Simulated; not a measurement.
**The vacancy V_B in BP (F-43m) at charge −2**

How does the lattice of BP (F-43m) respond to V_B at charge −2, and which states lie at the filling edge? The model is a cell of 54 host atoms with 1 B taken out.

Calculated with an electronic-structure code; plane-wave PAW DFT, r2SCAN; relaxation and single points of a defect supercell at fixed charge in a uniform background.

## (1) The structure

The cell holds 53 atoms: 26 B and 27 P. Cell: a = 9.767 Å, b = 9.767 Å, c = 9.767 Å, α = 60.0°, β = 60.0°, γ = 60.0°. It derives from BP (space group F-43m). Nearest the centre at fractional (0.667, 0.333, 0.667): P40 at 1.99 Å, P22 at 1.99 Å, P24 at 1.99 Å, P28 at 1.99 Å, B9 at 3.26 Å, B25 at 3.26 Å, B29 at 3.26 Å, B5 at 3.26 Å. The cell carries charge −2.

Screening for the image-charge correction: ε∞ = 9.31, ε0 = 9.42, computed on the host (DFPT, PBEsol, on the r2SCAN cell), and a cell off the functional's own equilibrium shifts the ionic part.

The relaxed host is scaled by +1.5 % along all axes; the dielectric constants are those of the unstrained host.

The cell's shortest repeat is 9.8 Å.

The run is spin-polarised, with the moment locked to 1 μB.

## (2) Relaxing the atoms, r2SCAN

Each atom starts 0.05 Å or so off its site in a random direction: a symmetric start keeps its symmetry, and would miss off-centre moves and Jahn–Teller distortions. Forces are taken on a 2×2×2 shifted mesh. The cell holds 2 electrons more than the neutral one, with a uniform background that keeps it neutral on the whole. The electron count is odd, so at least one spin is unpaired; this run locks the moment at 1 μB.

qm2_M1.relax/input.yaml

```yaml
crystal:
  lattice:
    - [0.0, 6.90662457, 6.90662457]
    - [6.90662457, 0.0, 6.90662457]
    - [6.90662457, 6.90662457, 0.0]
  atoms:
    - { symbol: B, position: [0.0, 0.0, 0.0] }
    - { symbol: P, position: [0.25, 0.25, 0.25] }
    - { symbol: B, position: [0.0, 0.0, 0.33333333] }
    - { symbol: P, position: [0.25, 0.25, 0.58333333] }
    - { symbol: B, position: [0.0, 0.0, 0.66666667] }
    - { symbol: P, position: [0.25, 0.25, 0.91666667] }
    - { symbol: B, position: [0.0, 0.33333333, 0.0] }
    - { symbol: P, position: [0.25, 0.58333333, 0.25] }
    - { symbol: B, position: [0.0, 0.33333333, 0.33333333] }
    - { symbol: P, position: [0.25, 0.58333333, 0.58333333] }
    - { symbol: B, position: [0.0, 0.33333333, 0.66666667] }
    - { symbol: P, position: [0.25, 0.58333333, 0.91666667] }
    - { symbol: B, position: [0.0, 0.66666667, 0.0] }
    - { symbol: P, position: [0.25, 0.91666667, 0.25] }
    - { symbol: B, position: [0.0, 0.66666667, 0.33333333] }
    - { symbol: P, position: [0.25, 0.91666667, 0.58333333] }
    - { symbol: B, position: [0.0, 0.66666667, 0.66666667] }
    - { symbol: P, position: [0.25, 0.91666667, 0.91666667] }
    - { symbol: B, position: [0.33333333, 0.0, 0.0] }
    - { symbol: P, position: [0.58333333, 0.25, 0.25] }
    - { symbol: B, position: [0.33333333, 0.0, 0.33333333] }
    - { symbol: P, position: [0.58333333, 0.25, 0.58333333] }
    - { symbol: B, position: [0.33333333, 0.0, 0.66666667] }
    - { symbol: P, position: [0.58333333, 0.25, 0.91666667] }
    - { symbol: B, position: [0.33333333, 0.33333333, 0.0] }
    - { symbol: P, position: [0.58333333, 0.58333333, 0.25] }
    - { symbol: B, position: [0.33333333, 0.33333333, 0.33333333] }
    - { symbol: P, position: [0.58333333, 0.58333333, 0.58333333] }
    - { symbol: B, position: [0.33333333, 0.33333333, 0.66666667] }
    - { symbol: P, position: [0.58333333, 0.58333333, 0.91666667] }
    - { symbol: B, position: [0.33333333, 0.66666667, 0.0] }
    - { symbol: P, position: [0.58333333, 0.91666667, 0.25] }
    - { symbol: B, position: [0.33333333, 0.66666667, 0.33333333] }
    - { symbol: P, position: [0.58333333, 0.91666667, 0.58333333] }
    - { symbol: B, position: [0.33333333, 0.66666667, 0.66666667] }
    - { symbol: P, position: [0.58333333, 0.91666667, 0.91666667] }
    - { symbol: B, position: [0.66666667, 0.0, 0.0] }
    - { symbol: P, position: [0.91666667, 0.25, 0.25] }
    - { symbol: B, position: [0.66666667, 0.0, 0.33333333] }
    - { symbol: P, position: [0.91666667, 0.25, 0.58333333] }
    - { symbol: B, position: [0.66666667, 0.0, 0.66666667] }
    - { symbol: P, position: [0.91666667, 0.25, 0.91666667] }
    - { symbol: B, position: [0.66666667, 0.33333333, 0.0] }
    - { symbol: P, position: [0.91666667, 0.58333333, 0.25] }
    - { symbol: B, position: [0.66666667, 0.33333333, 0.33333333] }
    - { symbol: P, position: [0.91666667, 0.58333333, 0.58333333] }
    - { symbol: P, position: [0.91666667, 0.58333333, 0.91666667] }
    - { symbol: B, position: [0.66666667, 0.66666667, 0.0] }
    - { symbol: P, position: [0.91666667, 0.91666667, 0.25] }
    - { symbol: B, position: [0.66666667, 0.66666667, 0.33333333] }
    - { symbol: P, position: [0.91666667, 0.91666667, 0.58333333] }
    - { symbol: B, position: [0.66666667, 0.66666667, 0.66666667] }
    - { symbol: P, position: [0.91666667, 0.91666667, 0.91666667] }
  host:
    repeats: [3, 3, 3]
    atoms:
      - { symbol: B, position: [0.0, 0.0, 0.0] }
      - { symbol: P, position: [0.75, 0.75, 0.75] }
total_charge: -2
basis:
  ecutwfc: 500
  xc_grid: 2
hamiltonian:
  xc: r2scan
  pseudopotentials: { kind: paw, paw: { folder: soft_1 } }
kpoints:
  mp_grid: { grid: [2, 2, 2], shift: [0.5, 0.5, 0.5] }
magnetization:
  spin_polarized: true
  initial_magnetization: 1
  spin_locking: { lock_magnetization: hard }
scf:
  occupations: { method: fixed }
  max_iter: 100
output:
  forces: true
  charged_corrections:
    epsilon: 9.31
    static_epsilon: 9.42
    defect_position: [0.666667, 0.333333, 0.666667]
relax:
  f_tol: 0.02
  max_steps: 80
  random_displacement: { amplitude: 0.05, seed: 6614 }
checkpoint:
  write: "../qm2_M1.relax.run"
  compress: false
  write_wavefunctions: true
  write_every: 100000
```

Run with:

```
> dft run input.yaml --threads 4 --pin off --max-ram 7536MiB --backend cpu --events-out ev --progress --plain --runs-dir out
```

Numbers of over 12 decimals in the logs are rounded to 6 here.

The program printed:

```text
[... repeated set-up lines and file paths are left out, and long positions are rounded to six places ...]
Warning: This run holds its total moment fixed (magnetization.spin_locking.lock_magnetization: hard) and mixes its density by anderson or broyden (scf.mixing.algorithm, typed or taken by auto). [...]
Engine: dft, aarch64-unknown-linux-gnu
Pseudopotentials: kind: paw
Pseudopotential: B, paw, valence charge 3, recommended cutoff 500 eV (meta_gga), soft_1/B.paw
Pseudopotential: P, paw, valence charge 5, recommended cutoff 500 eV (meta_gga), soft_1/P.paw
Functional definition: r2SCAN
  parameter k0 = 0.174
  parameter k1 = 0.065
  parameter a1 = 4.9479
  exchange = r2scan_x(k0 = k0, k1 = k1, a1 = a1)
  correlation = r2scan_c
Crystal: 53 atoms, lattice volume = 658.912 Å³
Basis set: ecut = 500 eV, 16625 PW (Γ), exchange–correlation on 144×144×144 points (8 copies of the dense FFT grid, shifted against one another)
Bands: 161, of which v1, the nominal top of the filled ones, is band 108 counted from 1 (107 counted from 0)
Symmetry: 1 space group operations
k-points: 4 of 8 (time reversal used)
Non-local potential: B, projectors of the file, l = 0: 2, l = 1: 2, l = 2: 1
Non-local potential: P, projectors of the file, l = 0: 2, l = 1: 2, l = 2: 1
PAW form: soft (Blöchl's): semilocal exchange-correlation on the pseudo side does not see the compensation charge
PAW frozen core: B, regenerated for the run's functional (the file was generated under x = pbe(κ = 0.804, μ = 0.219515), c = pbe(β = 0.066725))
PAW frozen core: P, regenerated for the run's functional (the file was generated under x = pbe(κ = 0.804, μ = 0.219515), c = pbe(β = 0.066725))
PAW one-centre angular grid: B, 302 points (default); XC on 223 of its mesh's 2233 points in the sphere
PAW one-centre angular grid: P, 302 points (default); XC on 160 Gauss nodes
Initial density: superposition of atomic densities (chi_scale 0.1, normalization cell)
Starting moments: Σ|m| = 1 μB on 53 of 53 sites
Initial wavefunctions: pseudopotential atomic-orbital guess
Functional: x = r2scan, c = r2scan; τ floored in thin density (d = 2e-4 eV/Å³)
SCF iter   1: F=—  HF=-24577.318752 eV  |F-HF|=—  |Δ(HF+E_count)|=         —  Δρ=3.85e-2 (↑3.85e-2 ↓3.84e-2)  dr2=4.23e1  dr2_τ=1.23e0  dr2_m=3.51e-2  M=1.000 μB ∫|m|=1.004 μB  β_m=1.20  ethr=3.10e-3  ⟨swp⟩=5.8  Hψ=4726  notcnv=0  defer=394
preconditioner: auto → Resta (q_TF=auto, 2.264 Å⁻¹)  ε∞=4.5  [insulator: Δε(μ)=0.046 eV  Ē_g=11.309 eV  n_scr=136 (ndim 8)  ℏωp=21.2 eV  f_vac=0.000  ε∞_Penn≈4.5]
spin=Collinear: Resta preconditioning applied to the charge; magnetization (m = ρ↑ − ρ↓) channel mixes plain (no charge-response kernel on spin).
SCF iter   2: F=—  HF=-24572.129602 eV  |F-HF|=—  |Δ(HF+E_count)|=    5.19e0  Δρ=2.66e-2 (↑2.66e-2 ↓2.66e-2)  dr2=1.89e1  dr2_τ=3.93e-2  dr2_m=9.01e-4  M=1.000 μB ∫|m|=1.065 μB  β_m=1.20  ethr=3.10e-3  ⟨swp⟩=2.0  Hψ=2014  notcnv=0  defer=396  κ⁻¹=1.0e0(r=1)
SCF iter   3: F=—  HF=-24569.559254 eV  |F-HF|=—  |Δ(HF+E_count)|=    2.57e0  Δρ=9.79e-3 (↑9.70e-3 ↓9.79e-3)  dr2=2.25e0  dr2_τ=8.74e-3  dr2_m=1.09e-3  M=1.000 μB ∫|m|=1.122 μB  β_m=1.20  ethr=3.10e-3  ⟨swp⟩=2.4  Hψ=1816  notcnv=0  defer=404  κ⁻¹=6.5e-2(r=2)
SCF iter   4: F=—  HF=-24569.506866 eV  |F-HF|=—  |Δ(HF+E_count)|=   5.24e-2  Δρ=4.84e-3 (↑4.82e-3 ↓4.84e-3)  dr2=6.35e-1  dr2_τ=1.80e-3  dr2_m=2.74e-4  M=1.000 μB ∫|m|=1.105 μB  β_m=1.20  ethr=1.05e-3  ⟨swp⟩=3.0  Hψ=1575  notcnv=0  defer=409  κ⁻¹=7.7e-3(r=3)
SCF iter   5: F=—  HF=-24569.481309 eV  |F-HF|=—  |Δ(HF+E_count)|=   2.56e-2  Δρ=9.36e-4 (↑9.36e-4 ↓9.26e-4)  dr2=1.55e-2  dr2_τ=3.43e-4  dr2_m=5.14e-4  M=1.000 μB ∫|m|=1.079 μB  β_m=1.20  ethr=2.95e-4  ⟨swp⟩=2.8  Hψ=1742  notcnv=0  defer=412  κ⁻¹=2.6e-4(r=4)
SCF iter   6: F=—  HF=-24569.487623 eV  |F-HF|=—  |Δ(HF+E_count)|=   6.31e-3  Δρ=6.48e-4 (↑6.48e-4 ↓6.47e-4)  dr2=6.33e-3  dr2_τ=1.45e-4  dr2_m=7.69e-5  M=1.000 μB ∫|m|=1.094 μB  β_m=1.20  ethr=7.20e-6  ⟨swp⟩=3.4  Hψ=1892  notcnv=0  defer=412  κ⁻¹=1.0e-4(r=5)
SCF iter   7: F=—  HF=-24569.489441 eV  |F-HF|=—  |Δ(HF+E_count)|=   1.82e-3  Δρ=4.14e-4 (↑4.03e-4 ↓4.14e-4)  dr2=2.67e-3  dr2_τ=5.76e-5  dr2_m=1.48e-5  M=1.000 μB ∫|m|=1.092 μB  β_m=1.20  ethr=2.95e-6  ⟨swp⟩=2.4  Hψ=1792  notcnv=0  defer=412  κ⁻¹=4.7e-5(r=6)
SCF iter   8: F=—  HF=-24569.490598 eV  |F-HF|=—  |Δ(HF+E_count)|=   1.16e-3  Δρ=1.94e-4 (↑1.90e-4 ↓1.94e-4)  dr2=6.37e-4  dr2_τ=9.31e-6  dr2_m=6.90e-6  M=1.000 μB ∫|m|=1.091 μB  β_m=1.20  ethr=1.24e-6  ⟨swp⟩=2.0  Hψ=1594  notcnv=0  defer=412  κ⁻¹=8.4e-6(r=7)
SCF iter   9: F=—  HF=-24569.490914 eV  |F-HF|=—  |Δ(HF+E_count)|=   3.16e-4  Δρ=7.08e-5 (↑6.82e-5 ↓7.08e-5)  dr2=7.81e-5  dr2_τ=9.29e-7  dr2_m=6.14e-6  M=1.000 μB ∫|m|=1.093 μB  β_m=1.20  ethr=2.96e-7  ⟨swp⟩=2.1  Hψ=1639  notcnv=0  defer=412  κ⁻¹=2.8e-6(r=8)
SCF iter  10: F=—  HF=-24569.490966 eV  |F-HF|=—  |Δ(HF+E_count)|=   5.26e-5  Δρ=3.86e-5 (↑2.39e-5 ↓3.86e-5)  dr2=3.47e-5  dr2_τ=2.54e-7  dr2_m=2.07e-6  M=1.000 μB ∫|m|=1.093 μB  β_m=1.20  ethr=3.63e-8  ⟨swp⟩=2.6  Hψ=1605  notcnv=0  defer=412  κ⁻¹=6.0e-7(r=8)
SCF iter  11: F=—  HF=-24569.490965 eV  |F-HF|=—  |Δ(HF+E_count)|=   1.02e-6  Δρ=1.80e-5 (↑1.47e-5 ↓1.80e-5)  dr2=6.97e-6  dr2_τ=1.09e-7  dr2_m=5.33e-7  M=1.000 μB ∫|m|=1.092 μB  β_m=1.20  ethr=4.65e-9  ⟨swp⟩=3.0  Hψ=4115  notcnv=0  κ⁻¹=2.7e-6(r=8)
SCF iter  12: F=—  HF=-24569.490966 eV  |F-HF|=—  |Δ(HF+E_count)|=   1.27e-7  Δρ=1.30e-5 (↑6.51e-6 ↓1.30e-5)  dr2=3.12e-6  dr2_τ=4.33e-8  dr2_m=3.09e-7  M=1.000 μB ∫|m|=1.092 μB  β_m=1.20  ethr=3.24e-9  ⟨swp⟩=5.0  Hψ=3465  notcnv=0  κ⁻¹=1.8e-6(r=8)
SCF iter  13: F=—  HF=-24569.490966 eV  |F-HF|=—  |Δ(HF+E_count)|=  8.80e-10  Δρ=6.28e-6 (↑4.17e-6 ↓6.28e-6)  dr2=7.62e-7  dr2_τ=1.75e-8  dr2_m=6.34e-8  M=1.000 μB ∫|m|=1.092 μB  β_m=1.20  ethr=1.45e-9  ⟨swp⟩=4.5  Hψ=3073  notcnv=0  κ⁻¹=2.9e-5(r=8)
SCF iter  14: F=-24569.490965 eV  HF=-24569.490966 eV  |F-HF|=1.21e-7  |Δ(HF+E_count)|=   4.69e-8  Δρ=2.93e-6 (↑2.55e-6 ↓2.93e-6)  dr2=1.69e-7  dr2_τ=7.53e-9  dr2_m=7.21e-9  M=1.000 μB ∫|m|=1.092 μB  ethr=3.55e-10  ⟨swp⟩=3.9  Hψ=2900  notcnv=0
SCF 1 converged in 14 iterations: F = -24569.490965 eV  dr2 = 1.69e-7
  greatest PAW one-centre occupation: 0.789 electrons in one spin orbital (limit 2), on the P atom at site 27 (counted from 0), in its partial waves of l = 0
relax step   1: F+E_penalty+E_count = -24569.49096548 eV  Δ(F+E_penalty+E_count) = +0.000e0 eV  max|allowed force component| = 1.819e0 eV/Å  Δτ_max = 0.0000 Å  (14 SCF iters, dr2 threshold 1.00e-5 eV, accepted)
[... the SCF cycles and remarks between the steps are left out from here to the last step ...]
[...]
SCF iter   8: F=—  HF=-24571.009515 eV  |F-HF|=—  |Δ(HF+E_count)|=   6.31e-6  Δρ=1.14e-5 (↑1.03e-5 ↓1.14e-5)  dr2=2.40e-6  dr2_τ=1.09e-8  dr2_m=1.93e-7  M=1.000 μB ∫|m|=1.103 μB  β_m=1.20  ethr=2.37e-8  ⟨swp⟩=2.9  Hψ=1697  notcnv=0  defer=411  κ⁻¹=2.0e-4(r=7)
SCF iter   9: F=—  HF=-24571.009517 eV  |F-HF|=—  |Δ(HF+E_count)|=   1.61e-6  Δρ=5.14e-6 (↑4.95e-6 ↓5.14e-6)  dr2=5.73e-7  dr2_τ=2.40e-9  dr2_m=8.90e-9  M=1.000 μB ∫|m|=1.103 μB  β_m=1.20  ethr=1.12e-9  ⟨swp⟩=3.0  Hψ=1907  notcnv=0  defer=411  κ⁻¹=3.6e-5(r=8)
SCF iter  10: F=—  HF=-24571.009517 eV  |F-HF|=—  |Δ(HF+E_count)|=   2.45e-7  Δρ=2.60e-6 (↑2.48e-6 ↓2.60e-6)  dr2=1.41e-7  dr2_τ=7.03e-10  dr2_m=4.47e-9  M=1.000 μB ∫|m|=1.103 μB  β_m=1.20  ethr=2.66e-10  ⟨swp⟩=3.0  Hψ=1655  notcnv=0  defer=411  κ⁻¹=1.3e-5(r=8)
SCF iter  11: F=—  HF=-24571.009517 eV  |F-HF|=—  |Δ(HF+E_count)|=   9.38e-8  Δρ=9.61e-7 (↑9.61e-7 ↓9.40e-7)  dr2=1.99e-8  dr2_τ=1.04e-10  dr2_m=6.56e-10  M=1.000 μB ∫|m|=1.103 μB  β_m=1.20  ethr=4.65e-11  ⟨swp⟩=5.0  Hψ=3786  notcnv=0  κ⁻¹=2.9e-6(r=8)
SCF iter  12: F=—  HF=-24571.009517 eV  |F-HF|=—  |Δ(HF+E_count)|=   9.98e-9  Δρ=5.71e-7 (↑4.92e-7 ↓5.71e-7)  dr2=5.73e-9  dr2_τ=3.12e-11  dr2_m=2.96e-10  M=1.000 μB ∫|m|=1.103 μB  β_m=1.20  ethr=9.25e-12  ⟨swp⟩=4.0  Hψ=2938  notcnv=0  κ⁻¹=7.1e-6(r=8)
SCF iter  13: F=-24571.009517 eV  HF=-24571.009517 eV  |F-HF|=3.46e-10  |Δ(HF+E_count)|=   3.27e-9  Δρ=3.14e-7 (↑2.86e-7 ↓3.14e-7)  dr2=2.41e-9  dr2_τ=8.36e-12  dr2_m=4.20e-11  M=1.000 μB ∫|m|=1.103 μB  ethr=2.67e-12  ⟨swp⟩=4.0  Hψ=2630  notcnv=0
SCF 5 converged in 13 iterations: F = -24571.009517 eV  dr2 = 2.41e-9
relax step   5: F+E_penalty+E_count = -24571.00951732 eV  Δ(F+E_penalty+E_count) = -5.123e-3 eV  max|allowed force component| = 1.723e-2 eV/Å  Δτ_max = 0.0154 Å  (13 SCF iters, accepted)
NSCF: frozen V_eff on 4 k-points
the band table was solved once a step of the walk had ended and its energy, with any forces and stress, was formed, with the checks that follow a solve (7951 applications of the Hamiltonian). They found nothing against the state; [...]
iter 1 solved again at ethr=1.11e-12 eV; its pass at ethr=3.10e-3 eV (dr2=2.39e-9 eV) is discarded
SCF iter   1: F=—  HF=-24571.009517 eV  |F-HF|=—  |Δ(HF+E_count)|=         —  Δρ=3.15e-7 (↑2.85e-7 ↓3.15e-7)  dr2=2.39e-9  dr2_τ=8.35e-12  dr2_m=4.25e-11  M=1.000 μB ∫|m|=1.103 μB  β_m=1.20  ethr=1.11e-12  ⟨swp⟩=2.8  Hψ=4484  notcnv=0
SCF iter   2: F=-24571.009517 eV  HF=-24571.009517 eV  |F-HF|=1.82e-10  |Δ(HF+E_count)|=  4.29e-10  Δρ=2.57e-7 (↑2.18e-7 ↓2.57e-7)  dr2=1.72e-9  dr2_τ=4.34e-12  dr2_m=1.45e-11  M=1.000 μB ∫|m|=1.103 μB  ethr=1.11e-12  ⟨swp⟩=2.1  Hψ=2176  notcnv=0
SCF 6 converged in 2 iterations: F = -24571.009517 eV  dr2 = 1.72e-9
NSCF: frozen V_eff on 4 k-points
the band table was solved once a step of the walk had ended and its energy, with any forces and stress, was formed, with the checks that follow a solve (4944 applications of the Hamiltonian). They found nothing against the state; [...]
SCF converged after 2 iterations
Stability not checked: this state was not tested for a lower state beside it, because the mixer in use, unlike msr1, does not test its closes by its own steps (another_mixer; see scf.mixing.algorithm and scf.lower_state_search)
Magnetization: 1.0000 μB (108.0000 up, 107.0000 down)
Absolute magnetization: 1.1048 μB (∫|ρ↑−ρ↓|, with the PAW one-centre terms)
Spin contamination: 0.0065 ħ² per cell (⟨S²⟩ above its minimum at these occupations)
Per-site moments (μB) at R_I (Å): [(-0.000217606, 0.823345), (0.014520, 0.817311), (0.000103574, 0.823248), [... 50 left out ...]
Free energy (F): -24571.009517 eV
Harris-Foulkes:  -24571.009517 eV  (|F-HF|=1.82e-10)
Internal energy: -24571.009517 eV  (E = F + TS)
E sigma→0 (E₀):  -24571.009517 eV
Fermi energy:    9.556400 (↑ 9.213541, ↓ 9.556400) eV
--- Per-component energies (eV) ---
  E_band       = 401.900261
  E_kinetic    = 3177.811644
  E_local      = -1768.721004  (includes V_loc(G=0)·N_el)
  E_nonlocal   = 1045.062121
  E_hartree    = 493.270431
  E_xc         = -2706.066928
  E_vxc        = -2898.045564  (∫ρ·V_xc dr)
  E_paw        = -17351.186327  (= ΣΔE_a)
  E_vpaw       = -272.628624  (= ΣTr[D̂ρ^β])
  E_aug_tail   = 0.000002  (compensation charges beyond the density's cutoff)
  E_vtau       = 131.880820  (kinetic-family band-sum trace: ∫τ·v_τ [+ j·A + Jᵃ·Aᵃ] dr)
  E_ewald      = -7458.247218
  E_core_change = -2.932238  (= ΣΔE_core)
  E_smearing   = -0.000000  (= −TS)
  E_closure    = 0.000000  (closes the sum)
  E_deformation_potential = -30.661271  (in the stress; not in F)
  Σ components = -24571.009517   (vs F -24571.009517, Δ=0.00e0)
--- Forces (eV/Å), atoms counted from 1 ---
  atom   1  B      0.00097921     0.00086416     0.00599106
  atom   2  P      0.00409598    -0.00186414     0.00404577
  [... 2 atoms left out ...]
  atom   5  B      0.01140620    -0.01091114    -0.00637305
  [... 5 atoms left out ...]
  atom  11  B      0.00680230    -0.00437239    -0.00957401
  [... 10 atoms left out ...]
  atom  22  P     -0.00375291    -0.00496653     0.01720717
  [... 1 atom left out ...]
  atom  24  P      0.00467961     0.00861308     0.00444308
  atom  25  B     -0.00570996    -0.00684421     0.00607779
  [... 2 atoms left out ...]
  atom  28  P      0.00542351    -0.00214721     0.00058799
  [... 8 atoms left out ...]
  atom  37  B      0.00877943     0.00432448    -0.00554306
  [... 2 atoms left out ...]
  atom  40  P     -0.00755085     0.01294169     0.00465302
  [... 2 atoms left out ...]
  atom  43  B      0.00129155    -0.00275320    -0.00115022
  [... 8 atoms left out ...]
  atom  52  B     -0.00023112    -0.00535555     0.00430465
  [... 1 atom left out ...]
  max |Σ_I F_I| component: 1.95e-3 eV/Å
--- Charged-cell corrections in eV (Makov–Payne, q = -2.000 e, ε = 9.420) ---
  F (periodic)     = -24571.009517  (uncorrected; the corrections below are reported, never added to it)
  E_corr1          = +1.014755  (monopole, q²α_M/2εL)
  F Makov-Payne    = -24569.994762  (F + E_corr1; no measured alignment; for a localised charge, not one spread in a band: unchecked)
  no potential alignment in this run, which stands beside a crystal: run the host's input off dft write-host-input, and read the two finished runs by dft place-levels (neither reads a slab, a wire or a sheet, whose cell leaves a vacuum)
--- Band table (eV; the first three rows and the last of 8) ---
  k-point 0 ↑: bands = ["-7.3196", "-6.3326", "-5.7365", "-5.7339", [... 153 left out ...] "14.6107", "14.6311", "14.8579", "14.8637"]
  k-point 1 ↑: bands = ["-7.0051", "-6.6441", "-6.3412", "-6.0306", [... 153 left out ...] "14.5838", "14.7050", "14.8260", "14.8497"]
  [... further k-points left out ...]
--- Relaxed structure (5 steps of the walk, 4 accepted, 0 SCFs on fresh bases) ---
  F+E_penalty+E_count = -24571.00951732 eV   max|allowed force component| = 1.723e-2 eV/Å
  atoms:
    - { symbol: B, position: [0.000203, 0.000267, -0.000643] }
    - { symbol: P, position: [0.249764, 0.250613, 0.249062] }
    [... 2 atoms left out ...]
    - { symbol: B, position: [-0.000561, 0.003692, 0.665030] }
    [... 5 atoms left out ...]
    - { symbol: B, position: [0.002245, 0.331745, 0.664287] }
    [... 10 atoms left out ...]
    - { symbol: P, position: [0.584986, 0.250725, 0.585656] }
    [... 1 atom left out ...]
    - { symbol: P, position: [0.584222, 0.250516, 0.914856] }
    - { symbol: B, position: [0.336171, 0.331251, 0.000648] }
    [... 2 atoms left out ...]
    - { symbol: P, position: [0.587185, 0.581332, 0.583153] }
    [... 8 atoms left out ...]
    - { symbol: B, position: [0.665398, 0.002347, 0.000214] }
    [... 2 atoms left out ...]
    - { symbol: P, position: [0.915232, 0.253187, 0.583113] }
    [... 2 atoms left out ...]
    - { symbol: B, position: [0.664930, 0.330850, 0.001295] }
    [... 8 atoms left out ...]
    - { symbol: B, position: [0.665924, 0.667952, 0.664453] }
    [... 1 atom left out ...]
```

Run time: 7.6 min. Hardware: 4 threads of Arm Neoverse V1, shared host; peak memory 3.6 GiB; 30 min of CPU time.

Step by step:

| step | energy less that of the first step (eV) | largest force component (eV/Å) |
| --- | --- | --- |
| 1 | 0.0000 | 1.8195 |
| 2 | -1.1318 | 1.0320 |
| 3 | -1.5134 | 0.1145 |
| 4 | -1.5011 | 0.2577 |
| 5 | -1.5186 | 0.0172 |

Relaxation step 4 was tried and not accepted.

The atoms that moved most (Å, from the sites as typed, ahead of the random displacement, the mean shift of all atoms taken out):

| atom | dx | dy | dz | length |
| --- | --- | --- | --- | --- |
| B45 | 0.007 | 0.008 | -0.040 | 0.041 |
| B29 | -0.037 | 0.006 | 0.001 | 0.038 |
| B41 | 0.005 | -0.037 | 0.000 | 0.037 |
| P22 | 0.024 | 0.025 | 0.013 | 0.037 |
| B43 | -0.005 | -0.005 | -0.032 | 0.033 |
| B35 | -0.018 | 0.018 | 0.017 | 0.031 |
| B5 | 0.017 | -0.018 | 0.018 | 0.031 |
| P40 | 0.023 | -0.014 | 0.009 | 0.029 |

The largest force component ends at 0.0172 eV/Å, within the tolerance of 0.02 eV/Å. The energy fell by 1.52 eV, counted from the randomly displaced start.

Neighbours of the ideal centre at the end:

| atom | distance (Å) |
| --- | --- |
| P22 | 1.956 |
| P28 | 1.978 |
| P24 | 1.979 |
| P40 | 1.982 |
| B35 | 3.227 |
| B5 | 3.235 |
| B25 | 3.245 |
| B50 | 3.245 |
| B37 | 3.245 |
| B45 | 3.246 |
| B29 | 3.247 |
| B43 | 3.248 |
| B9 | 3.249 |
| B41 | 3.252 |
| B52 | 3.254 |
| B11 | 3.258 |

(Continued in part 2 of 2.)

[Logs are printed without paths, hosts, clocks, repeated set-up lines and the standing remarks that a program may print on its own settings, such as how far it seeks lower states.]

[Hosts, paths, dates, database ids (printed as entryN), source tags and the programs' standing remarks are cut or masked in the printed files.]

[A defect's name tells the site on which it was built; relaxed atoms can leave that site.]

[For some hosts the program warned that the k-mesh of the response run may be too coarse for force constants and the static dielectric constant; such warnings are not shown here.]
